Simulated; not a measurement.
# AlP (F-43m): in-plane stress against strain, fitted and tested on a withheld row

The database entry behind the starting cell differs from later determinations by our own check (0.1 to 0.3 % short, probably kX units), so it need not match the best structure at ambient conditions.

System: AlP (F-43m), 1 Al and 1 P in the cell. From the study “AlP (F-43m) under biaxial strain in the (001) plane”.

Method: DFT LDA, scalar-relativistic, plane waves, PAW; PAW set soft_1. Settings shared by all rows: cutoff 420 eV. The PAW files were made for PBE; the program adapts parts of them to the functional of the run, but their partial waves stay those of PBE, an approximation that was not tested in this session. Only the zone centre was solved, so an instability at another wavevector cannot show here.

Stress is positive in compression; energies are extrapolated to zero smearing, and E0 is that at rest; the axis is the normal of the plane; the edges not held and the atoms are relaxed in each cell.

Computed values, one withheld:

| strain (%) | in-plane stress (GPa) |
| --- | --- |
| -4 | 5.90 |
| -3 | 4.28 |
| -2 | 2.77 |
| -1 | 1.34 |
| 0 | 0.00 |
| 1 | -1.26 |
| 2 | ? |
| 3 | -3.55 |
| 4 | -4.59 |

Choose a law, fit it, and give the withheld in-plane stress (strain = 2 %).

**Law.** Hooke's law makes the stress proportional to the strain at first, and higher-order elasticity bends the line, so a cubic is fitted; stress is positive in compression. In symbols, σ = c0 + c1 x + c2 x² + c3 x³, x in %, with in-plane stress in GPa.

**Fit.** Least squares on 8 rows gives c0 = -5.4726e-4, c1 = -1.2988, c2 = 0.040904 and c3 = -7.6700e-4.

| strain (%) | computed | fit | computed − fit |
| --- | --- | --- | --- |
| -4 | 5.90 | 5.898 | 0.002 |
| -3 | 4.28 | 4.285 | -0.005 |
| -2 | 2.77 | 2.767 | 0.003 |
| -1 | 1.34 | 1.340 | 0.000 |
| 0 | 0.00 | -0.001 | 0.001 |
| 1 | -1.26 | -1.259 | -0.001 |
| 3 | -3.55 | -3.550 | 0.000 |
| 4 | -4.59 | -4.590 | 0.000 |

The slope at zero strain gives a biaxial modulus of −100 c1 = 130 GPa in the (001) plane.

**Prediction.** At strain = 2 % the law predicts -2.441 GPa. The computed value is -2.44 GPa, within one unit of its last digit of the prediction. The row lies between fitted rows, so this is an interpolation. The miss is of the size of the rounding of the printed values.

Measured cost of this study's runs, whether or not they are used above (LDA, AlP, 2 atoms, cutoff 420 eV), all on 4 threads of Intel Xeon Platinum 8488C (Sapphire Rapids), shared host:

| run | k-mesh | runs | wall time |
| --- | --- | --- | --- |
| cell relaxation | 8×8×8 | 1 | 1.4 s |
| cell relaxation | 12×12×12 | 9 | 1.3 to 6.7 s each |
| DFPT phonons | 12×12×12 | 9 | 11 to 38 s each |

[Hosts, paths, dates, database ids (printed as entryN), source tags and the programs' standing remarks are cut or masked in the printed files.]
